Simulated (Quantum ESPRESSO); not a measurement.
# O K ELNES/XANES of HfPbO3 (Pm-3m) from DFT

Aim: the near-edge shape at the O K edge of HfPbO3 (Pm-3m), and what the core hole does to it.

Program: Quantum ESPRESSO 7.5. Level of theory: X-ray absorption near-edge structure, plane-wave PAW LDA, one-electron final states by a Lanczos continued fraction, without spin-orbit coupling. Results are calculated unless marked as measured.

Most raw output is cut from this account.

**1. Starting point**

It takes space group Pm-3m (No. 221, cubic). The conventional cell has a = 4.155 Å, b = 4.155 Å, c = 4.155 Å, α = 90.00°, β = 90.00°, γ = 90.00°. Pb has 12 O at 2.94 Å nearest. Nearest to Hf lie 6 O at 2.08 Å. Nearest to O lie 2 Hf at 2.08 Å. Farther neighbours and most contacts between anions are not listed.

**2. The field without a hole**

The ground state comes first: it tells whether the system has a gap, which decides how the excited electron is treated.

The PAW data sets are made with ld1.x, with reconstruction data.

scf.in

```
&control
   calculation='scf', prefix='x', pseudo_dir='../pp', outdir='tmp', tprnfor=.true.
/
&system
   ibrav=0, nat=5, ntyp=4, nbnd=27
   ecutwfc=50, ecutrho=360
   occupations='smearing', smearing='mv', degauss=0.015
/
&electrons
   conv_thr=5.0e-08, electron_maxstep=120
   mixing_beta=0.5
/
ATOMIC_SPECIES
Pb 1.0 Pb.lda-dn-kjpaw.UPF
Hf 1.0 Hf.lda-spn-kjpaw.UPF
O3 1.0 O.lda-n-kjpaw.UPF
O 1.0 O.lda-n-kjpaw.UPF
CELL_PARAMETERS angstrom
  4.15548100 0.00000000 0.00000000
  0.00000000 4.15548100 0.00000000
  0.00000000 0.00000000 4.15548100
ATOMIC_POSITIONS crystal
Pb   0.00000000 0.00000000 0.00000000
Hf   0.50000000 0.50000000 0.50000000
O3   0.50000000 0.50000000 0.00000000
O    0.50000000 0.00000000 0.50000000
O    0.00000000 0.50000000 0.50000000
K_POINTS automatic
7 7 7 0 0 0
```

Started as:

```console
OMP_NUM_THREADS=1 mpirun --oversubscribe --bind-to none -np 4 pw.x -nk 4 -in scf.in > scf.out
```

The job ended after 17 s (4 MPI ranks of Intel Xeon Platinum 8375C at 2.90GHz (Ice Lake), shared host; peak memory 0.15 GiB; 69 s of CPU time).

Absorbing atoms carry a label of their own (element plus a letter or digit), as the spectrum program needs them as separate species.

The mesh shows a gap of 2.58 eV, so the hole is first treated in a charged cell, without the excited electron.

**3. Spectrum without a core hole, O atom 3**

This cheap baseline ignores the attraction of the hole: it shows the absorber's empty states as they are in the ground state.

The absorber has 2 Hf at 2.08 Å (linear, site symmetry 4/mmm).

xspectra.in

```
&input_xspectra
   calculation='xanes_dipole', edge='K'
   prefix='x', outdir='tmp', xiabs=3, xe0=10.4824
   xonly_plot=.false., x_save_file='xanes.sav'
   xniter=3000, xcheck_conv=20, xerror=0.005
   xcoordcrys=.false., xepsilon(1)=1, xepsilon(2)=0, xepsilon(3)=0
/
&plot
   xnepoint=413, xemin=-10, xemax=45, terminator=.true., cut_occ_states=.true.
   xgamma=0.4
/
&pseudos
   filecore='../O.wfc'
/
&cut_occ
   cut_desmooth=0.1, cut_stepl=0.05, cut_stepu=0.05, cut_ierror=1e-5
/
6 6 6 0 0 0
```

Started as:

```console
OMP_NUM_THREADS=1 mpirun --oversubscribe --bind-to none -np 4 xspectra.x -nk 4 -in xspectra.in > xspectra.out
```

Run time: 42 s. Hardware: 4 MPI ranks; peak memory 0.12 GiB; 2.7 min of CPU time.

The O K spectrum, O atom 3, no core hole (energy from the lowest empty level; intensity scaled to a mean of 1 over the first 20 eV; the points at xe0, where the cut of filled states can leave a spike, are interpolated):

| E (eV) | intensity |
| --- | --- |
| -2.0 | 0.05 |
| -1.5 | 0.07 |
| -1.0 | 0.09 |
| -0.5 | 0.12 |
| 0.0 | 0.20 |
| 0.5 | 0.39 |
| 1.0 | 0.65 |
| 1.5 | 0.99 |
| 2.0 | 1.62 |
| 2.5 | 2.05 |
| 3.0 | 1.75 |
| 3.5 | 1.34 |
| 4.0 | 1.33 |
| 4.5 | 1.24 |
| 5.0 | 0.90 |
| 5.5 | 0.49 |
| 6.0 | 0.30 |
| 6.5 | 0.30 |
| 7.0 | 0.39 |
| 7.5 | 0.55 |
| 8.0 | 0.60 |
| 8.5 | 0.82 |
| 9.0 | 1.04 |
| 9.5 | 1.75 |
| 10.0 | 1.98 |
| 10.5 | 2.09 |
| 11.0 | 2.14 |
| 11.5 | 1.48 |
| 12.0 | 1.16 |
| 12.5 | 0.92 |
| 13.0 | 0.76 |
| 13.5 | 0.56 |
| 14.0 | 0.55 |
| 14.5 | 0.64 |
| 15.0 | 0.76 |
| 15.5 | 0.90 |
| 16.0 | 1.10 |
| 16.5 | 1.28 |
| 17.0 | 1.22 |
| 17.5 | 1.05 |
| 18.0 | 0.87 |
| 18.5 | 0.68 |
| 19.0 | 0.67 |
| 19.5 | 0.42 |
| 20.0 | 0.34 |
| 20.5 | 0.35 |
| 21.0 | 0.33 |
| 21.5 | 0.42 |
| 22.0 | 0.33 |
| 22.5 | 0.27 |
| 23.0 | 0.30 |
| 23.5 | 0.35 |
| 24.0 | 0.49 |
| 24.5 | 0.49 |
| 25.0 | 0.50 |
| 25.5 | 0.45 |
| 26.0 | 0.48 |
| 26.5 | 0.46 |
| 27.0 | 0.45 |
| 27.5 | 0.47 |
| 28.0 | 0.52 |
| 28.5 | 0.64 |
| 29.0 | 0.66 |
| 29.5 | 0.70 |
| 30.0 | 0.75 |
| 30.5 | 1.05 |
| 31.0 | 1.20 |
| 31.5 | 1.31 |
| 32.0 | 1.25 |

Main maxima below 24 eV (height): 2.6 eV (2.10), 3.8 eV (1.39), 9.8 eV (2.00), 10.7 eV (2.26), 16.7 eV (1.31) and 21.5 eV (0.42). A K edge sees empty p states; the first features are O p mixed into the empty d states of the Hf neighbours, and the broad ones above probably into the cations' higher empty bands.

**4. Another broadening**

The final state's lifetime shortens with energy, so measured features broaden above the edge; the saved Lanczos coefficients are redrawn with a width that grows.

xspectra_plot.in

```
&input_xspectra
   calculation='xanes_dipole', edge='K'
   prefix='x', outdir='tmp', xiabs=3, xe0=10.4824
   xonly_plot=.true., x_save_file='xanes.sav'
   xniter=3000, xcheck_conv=20, xerror=0.005
   xcoordcrys=.false., xepsilon(1)=1, xepsilon(2)=0, xepsilon(3)=0
/
&plot
   xnepoint=413, xemin=-10, xemax=45, terminator=.true., cut_occ_states=.true.
   gamma_mode='variable', gamma_energy(1)=4, gamma_energy(2)=25, gamma_value(1)=0.3, gamma_value(2)=2.5
/
&pseudos
   filecore='../O.wfc'
/
&cut_occ
   cut_desmooth=0.1, cut_stepl=0.05, cut_stepu=0.05, cut_ierror=1e-5
/
6 6 6 0 0 0
```

Started as:

```console
OMP_NUM_THREADS=1 xspectra.x -in xspectra_plot.in > xspectra_plot.out
```

Wall time 5.1 s (1 MPI rank); peak memory 0.05 GiB.

With a Lorentzian half width 0.3 eV up to 4 eV, rising linearly to 2.5 eV at 25 eV (counted from xe0, 1.3 eV below the zero used here), the maxima are 2.6 eV (2.39), 3.8 eV (1.43), 10.5 eV (1.63) and 16.3 eV (0.93).

**5. Reference energy of the supercell**

The photon energy needs a difference of total energies, so the cell and mesh of the coming hole run are first run without a hole.

scf.in

```
&control
   calculation='scf', prefix='x', pseudo_dir='../pp', outdir='tmp', tprnfor=.true.
/
&system
   ibrav=0, nat=10, ntyp=3, nbnd=48
   ecutwfc=50, ecutrho=360
   occupations='fixed'
/
&electrons
   conv_thr=1.0e-07, electron_maxstep=120
   mixing_beta=0.5
/
ATOMIC_SPECIES
Pb 1.0 Pb.lda-dn-kjpaw.UPF
Hf 1.0 Hf.lda-spn-kjpaw.UPF
O 1.0 O.lda-n-kjpaw.UPF
CELL_PARAMETERS angstrom
  4.15548100 0.00000000 4.15548100
  0.00000000 4.15548100 4.15548100
  -4.15548100 0.00000000 4.15548100
ATOMIC_POSITIONS crystal
Pb   0.00000000 0.00000000 0.00000000
Pb   0.50000000 0.00000000 0.50000000
Hf   0.25000000 0.50000000 0.75000000
Hf   0.75000000 0.50000000 0.25000000
O    0.00000000 0.50000000 0.50000000
O    0.50000000 0.50000000 0.00000000
O    0.50000000 0.00000000 0.00000000
O    0.00000000 0.00000000 0.50000000
O    0.00000000 0.50000000 0.00000000
O    0.50000000 0.50000000 0.50000000
K_POINTS automatic
4 4 4 0 0 0
```

Started as:

```console
OMP_NUM_THREADS=1 mpirun --oversubscribe --bind-to none -np 4 pw.x -nk 4 -in scf.in > scf.out
```

It took 27 s on 4 MPI ranks; peak memory 0.23 GiB.

Reference energy: -1968202.099 eV with the cores included.

**6. The atom with a core hole**

The final state has one core electron fewer, so a PAW data set is made for an atom with that hole.

O.lda-n-kjpaw-1sch.ld1.in

```
&input
   title='O', zed=8., rel=1, iswitch=3, dft='PZ',
   config='1s1 2s2 2p5'
/
&inputp
   file_pseudopw='O.lda-n-kjpaw-1sch.UPF', author='',
   lpaw=.true.,
   pseudotype=3,
   lloc=-1,
   rcloc=1.1,
   which_augfun='PSQ',
   rmatch_augfun_nc=.true.,
   nlcc=.true.,
   new_core_ps=.true.,
   rcore=0.7,
   tm=.true.,
   zval=7,
   lgipaw_reconstruction=.true., use_paw_as_gipaw=.true.
/
4
2S  1  0  2.00  0.00  1.00  1.30  0.0
2S  1  0  0.00  1.00  1.00  1.30  0.0
2P  2  1  5.00  0.00  0.90  1.35  0.0
2P  2  1  0.00  0.05  0.90  1.35  0.0
```

Started as:

```console
ld1.x < O.lda-n-kjpaw-1sch.ld1.in > O.lda-n-kjpaw-1sch.ld1.out
```

The job ended after 0.74 s (1 MPI rank; peak memory 0.13 GiB).

Removing the core electron and adding it to the valence shell costs the free atom 530.6 eV.

**7. Supercell with FCH, O atom 3**

The holes are 5.9 Å apart. The excited electron is left out and a uniform background balances the charge.

scf.in: that of step 5 with these lines changed.

```diff
@@ -4,5 +4,6 @@
 &system
-   ibrav=0, nat=10, ntyp=3, nbnd=48
+   ibrav=0, nat=10, ntyp=4, nbnd=48
    ecutwfc=50, ecutrho=360
    occupations='fixed'
+   tot_charge=1
 /
@@ -15,2 +16,3 @@
 Hf 1.0 Hf.lda-spn-kjpaw.UPF
+O0 1.0 O.lda-n-kjpaw-1sch.UPF
 O 1.0 O.lda-n-kjpaw.UPF
@@ -25,3 +27,3 @@
 Hf   0.75000000 0.50000000 0.25000000
-O    0.00000000 0.50000000 0.50000000
+O0   0.00000000 0.50000000 0.50000000
 O    0.50000000 0.50000000 0.00000000
```

Started as:

```console
OMP_NUM_THREADS=1 mpirun --oversubscribe --bind-to none -np 4 pw.x -nk 4 -in scf.in > scf.out
```

Wall time 42 s (4 MPI ranks); peak memory 0.25 GiB.

Energy with the hole: -1967680.100 eV, cores included.

**8. Spectrum with FCH, O atom 3**

The Lanczos recursion gives the spectrum without computing empty bands; each polarisation needs a run of its own on the full k mesh. xe0 is set between filled and empty states, and states below it are cut. The file of filecore holds the core orbital, taken from the hole-free data set.

xspectra.in: that of step 3 with these lines changed.

```diff
@@ -2,3 +2,3 @@
    calculation='xanes_dipole', edge='K'
-   prefix='x', outdir='tmp', xiabs=3, xe0=10.4824
+   prefix='x', outdir='tmp', xiabs=3, xe0=10.4788
    xonly_plot=.false., x_save_file='xanes.sav'
```

xspectra_1.in, as its differences from xspectra.in of step 8:

```diff
@@ -5,3 +5,3 @@
    xniter=3000, xcheck_conv=20, xerror=0.005
-   xcoordcrys=.false., xepsilon(1)=1, xepsilon(2)=0, xepsilon(3)=0
+   xcoordcrys=.false., xepsilon(1)=0, xepsilon(2)=0, xepsilon(3)=1
 /
```

Started as:

```console
OMP_NUM_THREADS=1 mpirun --oversubscribe --bind-to none -np 4 xspectra.x -nk 4 -in xspectra.in > xspectra.out
```

Run time: 3.3 min. Hardware: 4 MPI ranks; peak memory 0.19 GiB; 13 min of CPU time.

The O K spectrum, O atom 3, full core hole (charged cell) (energy from the lowest empty level; intensity scaled to a mean of 1 over the first 20 eV; the points at xe0, where the cut of filled states can leave a spike, are interpolated):

| E (eV) | intensity |
| --- | --- |
| -2.0 | 0.06 |
| -1.0 | 0.10 |
| 0.0 | 0.24 |
| 1.0 | 1.09 |
| 2.0 | 1.55 |
| 3.0 | 0.98 |
| 4.0 | 0.89 |
| 5.0 | 0.66 |
| 6.0 | 0.43 |
| 7.0 | 0.94 |
| 8.0 | 1.40 |
| 9.0 | 2.60 |
| 10.0 | 1.66 |
| 11.0 | 1.15 |
| 12.0 | 0.87 |
| 13.0 | 0.62 |
| 14.0 | 0.60 |
| 15.0 | 0.77 |
| 16.0 | 1.34 |
| 17.0 | 1.17 |
| 18.0 | 0.76 |
| 19.0 | 0.55 |
| 20.0 | 0.35 |
| 21.0 | 0.31 |
| 22.0 | 0.39 |
| 23.0 | 0.35 |
| 24.0 | 0.52 |
| 25.0 | 0.60 |
| 26.0 | 0.66 |
| 27.0 | 0.60 |
| 28.0 | 0.78 |
| 29.0 | 0.99 |
| 30.0 | 1.21 |
| 31.0 | 1.47 |
| 32.0 | 1.23 |

Main maxima below 24 eV (height): 1.8 eV (1.61), 9.1 eV (2.70), 15.8 eV (1.37) and 21.9 eV (0.40). 

The hole costs E(hole) − E(ground) = 522.00 eV, and the lowest empty level of the hole cell lies at 11.51 eV, which puts the zero at 533.51 eV. One term is added: -8.83 eV, since the hole is spin-paired here and a spin-polarised one costs that much less in the free atom (computed apart). The photon energy is then 524.68 eV. The functional and the charged cell's background leave an error in such absolute values: in the free atom LDA prices this hole 4.1 eV below PBE (computed apart), and PBE is itself good to a few eV.

**9. Another broadening**

xspectra_plot.in: that of step 4 with these lines changed.

```diff
@@ -2,3 +2,3 @@
    calculation='xanes_dipole', edge='K'
-   prefix='x', outdir='tmp', xiabs=3, xe0=10.4824
+   prefix='x', outdir='tmp', xiabs=3, xe0=10.4788
    xonly_plot=.true., x_save_file='xanes.sav'
```

Started as:

```console
OMP_NUM_THREADS=1 xspectra.x -in xspectra_plot.in > xspectra_plot.out
```

Elapsed: 5.7 s, on 1 MPI rank; peak memory 0.05 GiB.

With a Lorentzian half width 0.3 eV up to 4 eV, rising linearly to 2.5 eV at 25 eV (counted from xe0, 1.0 eV below the zero used here), the maxima are 1.8 eV (1.84), 3.5 eV (0.97), 9.1 eV (1.89) and 16.1 eV (0.96).

**10. Supercell with XCH, O atom 3**

The holes are 5.9 Å apart. The excited electron is kept in the cell, where it fills the lowest empty states and screens the hole.

Changed against the first core-hole run: core hole to XCH.

scf.in: that of step 7 with these lines changed.

```diff
@@ -4,6 +4,5 @@
 &system
-   ibrav=0, nat=10, ntyp=4, nbnd=48
+   ibrav=0, nat=10, ntyp=4, nbnd=55
    ecutwfc=50, ecutrho=360
-   occupations='fixed'
-   tot_charge=1
+   occupations='smearing', smearing='gaussian', degauss=0.003
 /
```

Started as:

```console
OMP_NUM_THREADS=1 mpirun --oversubscribe --bind-to none -np 4 pw.x -nk 4 -in scf.in > scf.out
```

Run time: 32 s. Hardware: 4 MPI ranks; peak memory 0.25 GiB.

Energy with the hole: -1967667.879 eV, cores included.

**11. Excitation energy, O atom 3**

With the excited electron kept in the cell the system stays neutral, and the energy difference is an excitation energy by itself. In a small cell that electron takes up a good share of the lowest empty band, or all of one, which shifts the value from the true onset.

The total-energy difference is 534.22 eV. With the free-atom term of -8.83 eV for this edge, the photon energy is 525.39 eV.

**12. The atom with a core hole**

The transition-state run needs a data set with half a core electron removed.

O.lda-n-kjpaw-1shch.ld1.in

```
&input
   title='O', zed=8., rel=1, iswitch=3, dft='PZ',
   config='1s1.5 2s2 2p4.5'
/
&inputp
   file_pseudopw='O.lda-n-kjpaw-1shch.UPF', author='',
   lpaw=.true.,
   pseudotype=3,
   lloc=-1,
   rcloc=1.1,
   which_augfun='PSQ',
   rmatch_augfun_nc=.true.,
   nlcc=.true.,
   new_core_ps=.true.,
   rcore=0.7,
   tm=.true.,
   zval=6.5,
   lgipaw_reconstruction=.true., use_paw_as_gipaw=.true.
/
4
2S  1  0  2.00  0.00  1.00  1.30  0.0
2S  1  0  0.00  1.00  1.00  1.30  0.0
2P  2  1  4.50  0.00  0.90  1.35  0.0
2P  2  1  0.00  0.05  0.90  1.35  0.0
```

Started as:

```console
ld1.x < O.lda-n-kjpaw-1shch.ld1.in > O.lda-n-kjpaw-1shch.ld1.out
```

Elapsed: 0.75 s, on 1 MPI rank; peak memory 0.13 GiB.

**13. Supercell with HCH, O atom 3**

The holes are 5.9 Å apart. Half a hole is Slater's transition state, a compromise that weakens the attraction.

Changed against the first core-hole run: core hole from full to half.

scf.in: that of step 10 with these lines changed.

```diff
@@ -4,5 +4,6 @@
 &system
-   ibrav=0, nat=10, ntyp=4, nbnd=55
+   ibrav=0, nat=10, ntyp=4, nbnd=48
    ecutwfc=50, ecutrho=360
-   occupations='smearing', smearing='gaussian', degauss=0.003
+   occupations='fixed'
+   tot_charge=0.5
 /
@@ -15,3 +16,3 @@
 Hf 1.0 Hf.lda-spn-kjpaw.UPF
-O0 1.0 O.lda-n-kjpaw-1sch.UPF
+O0 1.0 O.lda-n-kjpaw-1shch.UPF
 O 1.0 O.lda-n-kjpaw.UPF
```

Started as:

```console
OMP_NUM_THREADS=1 mpirun --oversubscribe --bind-to none -np 4 pw.x -nk 4 -in scf.in > scf.out
```

It took 45 s on 4 MPI ranks; peak memory 0.25 GiB; 3 min of CPU time.

Energy with the hole: -1967948.919 eV, cores included.

**14. Spectrum with HCH, O atom 3**

Changed against the first core-hole run: core hole from full to half.

xspectra.in: that of step 8 with these lines changed.

```diff
@@ -2,3 +2,3 @@
    calculation='xanes_dipole', edge='K'
-   prefix='x', outdir='tmp', xiabs=3, xe0=10.4788
+   prefix='x', outdir='tmp', xiabs=3, xe0=10.4451
    xonly_plot=.false., x_save_file='xanes.sav'
```

Started as:

```console
OMP_NUM_THREADS=1 mpirun --oversubscribe --bind-to none -np 4 xspectra.x -nk 4 -in xspectra.in > xspectra.out
```

The job ended after 3.5 min (4 MPI ranks; peak memory 0.19 GiB).

| E (eV) | first run | this run |
| --- | --- | --- |
| -2.0 | 0.06 | 0.05 |
| -1.0 | 0.10 | 0.09 |
| 0.0 | 0.24 | 0.19 |
| 1.0 | 1.09 | 0.76 |
| 2.0 | 1.55 | 1.79 |
| 3.0 | 0.98 | 1.34 |
| 4.0 | 0.89 | 1.06 |
| 5.0 | 0.66 | 0.78 |
| 6.0 | 0.43 | 0.32 |
| 7.0 | 0.94 | 0.51 |
| 8.0 | 1.40 | 0.86 |
| 9.0 | 2.60 | 1.49 |
| 10.0 | 1.66 | 2.29 |
| 11.0 | 1.15 | 1.57 |
| 12.0 | 0.87 | 1.02 |
| 13.0 | 0.62 | 0.67 |
| 14.0 | 0.60 | 0.60 |
| 15.0 | 0.77 | 0.67 |
| 16.0 | 1.34 | 1.21 |
| 17.0 | 1.17 | 1.27 |
| 18.0 | 0.76 | 0.84 |
| 19.0 | 0.55 | 0.61 |
| 20.0 | 0.35 | 0.36 |
| 21.0 | 0.31 | 0.31 |
| 22.0 | 0.39 | 0.37 |
| 23.0 | 0.35 | 0.31 |
| 24.0 | 0.52 | 0.47 |
| 25.0 | 0.60 | 0.52 |
| 26.0 | 0.66 | 0.56 |
| 27.0 | 0.60 | 0.48 |
| 28.0 | 0.78 | 0.62 |
| 29.0 | 0.99 | 0.80 |
| 30.0 | 1.21 | 0.89 |
| 31.0 | 1.47 | 1.38 |
| 32.0 | 1.23 | 1.24 |

Against the first run the r.m.s. difference is 28 %. A shift of +0.6 eV leaves 14 %. The highest intensity below 16 eV goes from 9.1 eV (2.70) to 9.7 eV (2.34).

**15. Reference energy of the cell**

The cell changes for the next run, so it gets a reference energy of its own.

scf.in

```
&control
   calculation='scf', prefix='x', pseudo_dir='../pp', outdir='tmp', tprnfor=.true.
/
&system
   ibrav=0, nat=5, ntyp=3, nbnd=26
   ecutwfc=50, ecutrho=360
   occupations='fixed'
/
&electrons
   conv_thr=5.0e-08, electron_maxstep=120
   mixing_beta=0.5
/
ATOMIC_SPECIES
Pb 1.0 Pb.lda-dn-kjpaw.UPF
Hf 1.0 Hf.lda-spn-kjpaw.UPF
O 1.0 O.lda-n-kjpaw.UPF
CELL_PARAMETERS angstrom
  4.15548100 0.00000000 0.00000000
  0.00000000 4.15548100 0.00000000
  0.00000000 0.00000000 4.15548100
ATOMIC_POSITIONS crystal
Pb   0.00000000 0.00000000 0.00000000
Hf   0.50000000 0.50000000 0.50000000
O    0.50000000 0.50000000 0.00000000
O    0.50000000 0.00000000 0.50000000
O    0.00000000 0.50000000 0.50000000
K_POINTS automatic
4 4 4 0 0 0
```

Started as:

```console
OMP_NUM_THREADS=1 mpirun --oversubscribe --bind-to none -np 4 pw.x -nk 4 -in scf.in > scf.out
```

It took 9.5 s on 4 MPI ranks; peak memory 0.14 GiB.

**16. Cell with FCH, O atom 3**

A smaller cell brings the holes closer; here they are 4.2 Å apart.

Changed against the first core-hole run: supercell atoms from 10 to 5.

scf.in: that of step 15 with these lines changed.

```diff
@@ -4,5 +4,6 @@
 &system
-   ibrav=0, nat=5, ntyp=3, nbnd=26
+   ibrav=0, nat=5, ntyp=4, nbnd=26
    ecutwfc=50, ecutrho=360
    occupations='fixed'
+   tot_charge=1
 /
@@ -15,2 +16,3 @@
 Hf 1.0 Hf.lda-spn-kjpaw.UPF
+O0 1.0 O.lda-n-kjpaw-1sch.UPF
 O 1.0 O.lda-n-kjpaw.UPF
@@ -23,3 +25,3 @@
 Hf   0.50000000 0.50000000 0.50000000
-O    0.50000000 0.50000000 0.00000000
+O0   0.50000000 0.50000000 0.00000000
 O    0.50000000 0.00000000 0.50000000
```

It took 9.7 s on 4 MPI ranks; peak memory 0.14 GiB; 38 s of CPU time.

**17. Spectrum with FCH, O atom 3**

Changed against the first core-hole run: supercell atoms from 10 to 5.

xspectra.in: that of step 14 with these lines changed.

```diff
@@ -2,3 +2,3 @@
    calculation='xanes_dipole', edge='K'
-   prefix='x', outdir='tmp', xiabs=3, xe0=10.4451
+   prefix='x', outdir='tmp', xiabs=3, xe0=10.5817
    xonly_plot=.false., x_save_file='xanes.sav'
```

Started as:

```console
OMP_NUM_THREADS=1 mpirun --oversubscribe --bind-to none -np 4 xspectra.x -nk 4 -in xspectra.in > xspectra.out
```

Elapsed: 40 s, on 4 MPI ranks; peak memory 0.12 GiB.

These settings depart from the first run's and aren't meant as converged.

Against the first run the r.m.s. difference is 34 %. Another feature, at 8.1 eV (2.27), becomes the highest below 16 eV; the one at 9.1 eV (2.70) is now at 9.3 eV (1.21).

| E (eV) | first run | this run |
| --- | --- | --- |
| -2.0 | 0.06 | 0.05 |
| -0.5 | 0.14 | 0.13 |
| 1.0 | 1.09 | 0.81 |
| 2.5 | 1.18 | 1.64 |
| 4.0 | 0.89 | 0.92 |
| 5.5 | 0.41 | 0.46 |
| 7.0 | 0.94 | 1.07 |
| 8.5 | 1.71 | 1.74 |
| 10.0 | 1.66 | 1.09 |
| 11.5 | 1.00 | 1.11 |
| 13.0 | 0.62 | 0.75 |
| 14.5 | 0.63 | 0.70 |
| 16.0 | 1.34 | 1.33 |
| 17.5 | 0.99 | 0.85 |
| 19.0 | 0.55 | 0.58 |
| 20.5 | 0.33 | 0.36 |
| 22.0 | 0.39 | 0.48 |
| 23.5 | 0.44 | 0.41 |
| 25.0 | 0.60 | 0.63 |
| 26.5 | 0.60 | 0.66 |
| 28.0 | 0.78 | 0.86 |
| 29.5 | 1.02 | 1.22 |
| 31.0 | 1.47 | 1.21 |

[end of part 1 of 2]

[Logs are printed without paths, hosts, clocks, repeated set-up lines and the standing remarks that a program may print on its own settings, such as how far it seeks lower states.]

[Hosts, paths, dates, database ids (printed as entryN), source tags and the programs' standing remarks are cut or masked in the printed files.]

[Lists of maxima count a maximum above −3 eV only where it reaches 4 % of the highest in the window and stands out from its surroundings by 2 % of it (1.5 % where it reaches 55 %); shoulders and weaker maxima are passed over, and of the rest the first, up to two pre-edge ones and the few strongest are named.]
